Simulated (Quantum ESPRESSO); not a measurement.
Records of electronic-structure calculations.

### PbF2 (Fluorocronite): zone-centre phonons

The structure is cubic, space group Fm-3m (No. 225). Conventional cell: a = 5.811 Å, b = 5.811 Å, c = 5.811 Å, α = 90.00°, β = 90.00°, γ = 90.00°. Nearest to Pb lie 8 F at 2.52 Å. Nearest to F lie 4 Pb at 2.52 Å. Farther neighbours and most contacts between anions are not listed.

| Quantity | Value |
| --- | --- |
| method | DFT LDA, scalar-relativistic, plane waves, PseudoDojo norm-conserving pseudopotentials |
| program | Quantum ESPRESSO 7.5 |
| settings of one run | cutoff 92 Ry, 8×8×8 k-mesh, fixed occupations, response threshold 1.00e-18, field response on, q point (0, 0, 0) |
| notes | The database entry behind the starting cell differs from later determinations by our own check (0.1 to 0.3 % short, probably kX units). These are harmonic frequencies at zero temperature: anharmonic shifts and linewidths and thermal expansion are left out. Spin-orbit coupling is left out, which can matter for the heavy elements here. |
| space group after relaxation | Fm-3m |
| volume per atom | 16.4 Å³ |
| gap on the k-mesh | 4.25 eV |
| highest optical zone-centre mode (no LO-TO term) | 261.8 cm⁻¹ |
| lowest optical zone-centre mode | 131.2 cm⁻¹ |
| highest mode moved by the LO-TO term | 334.1 cm⁻¹ |
| mean high-frequency dielectric constant | 3.44 |
| largest Born charge in size (third of the trace) | 3.23 e |
| mean static dielectric constant | 22.3 |
| imaginary optical modes at the zone centre (no q mesh in this session) | none |

At the LDA level the optical modes of PbF2 (Fluorocronite) at the zone centre (no LO-TO term) run from 131 to 262 cm⁻¹. Along the directions run, the highest mode that the macroscopic field moves lies at 334 cm⁻¹.

Measured cost of this study's runs, whether or not they are used above (LDA, PbF2, 3 atoms), on shared hosts:

| program | run | k-mesh | cutoff | hardware | runs | wall time |
| --- | --- | --- | --- | --- | --- | --- |
| Quantum ESPRESSO's pw.x | SCF | 6×6×6 | 92 Ry | 4 MPI ranks of Intel Xeon Platinum 8259CL at 2.50GHz (Skylake/Cascade Lake) | 1 | 6.5 s |
| Quantum ESPRESSO's pw.x | cell relaxation | 8×8×8 | 110 Ry | 4 MPI ranks of Intel Xeon Platinum 8259CL at 2.50GHz (Skylake/Cascade Lake) | 1 | 89 s |
| Quantum ESPRESSO's pw.x | SCF | 8×8×8 | 92 Ry | 4 MPI ranks of Intel Xeon Platinum 8259CL at 2.50GHz (Skylake/Cascade Lake) | 5 | 15 to 17 s each |
| Quantum ESPRESSO's ph.x | phonons by linear response | 8×8×8 | 92 Ry | 4 MPI ranks of Intel Xeon Platinum 8259CL at 2.50GHz (Skylake/Cascade Lake) | 5 | 5.9 to 6.5 min each |
| Quantum ESPRESSO's dynmat.x | zone-centre modes, IR and Raman | 8×8×8 | 92 Ry | 1 thread of Intel Xeon Platinum 8259CL at 2.50GHz (Skylake/Cascade Lake) | 2 | 0.6 to 0.61 s each |

Each time is that of one step. Some steps read the files of earlier runs, which need not all be listed here.

[Hosts, paths, dates, database ids (printed as entryN), source tags and the programs' standing remarks are cut or masked in the printed files.]
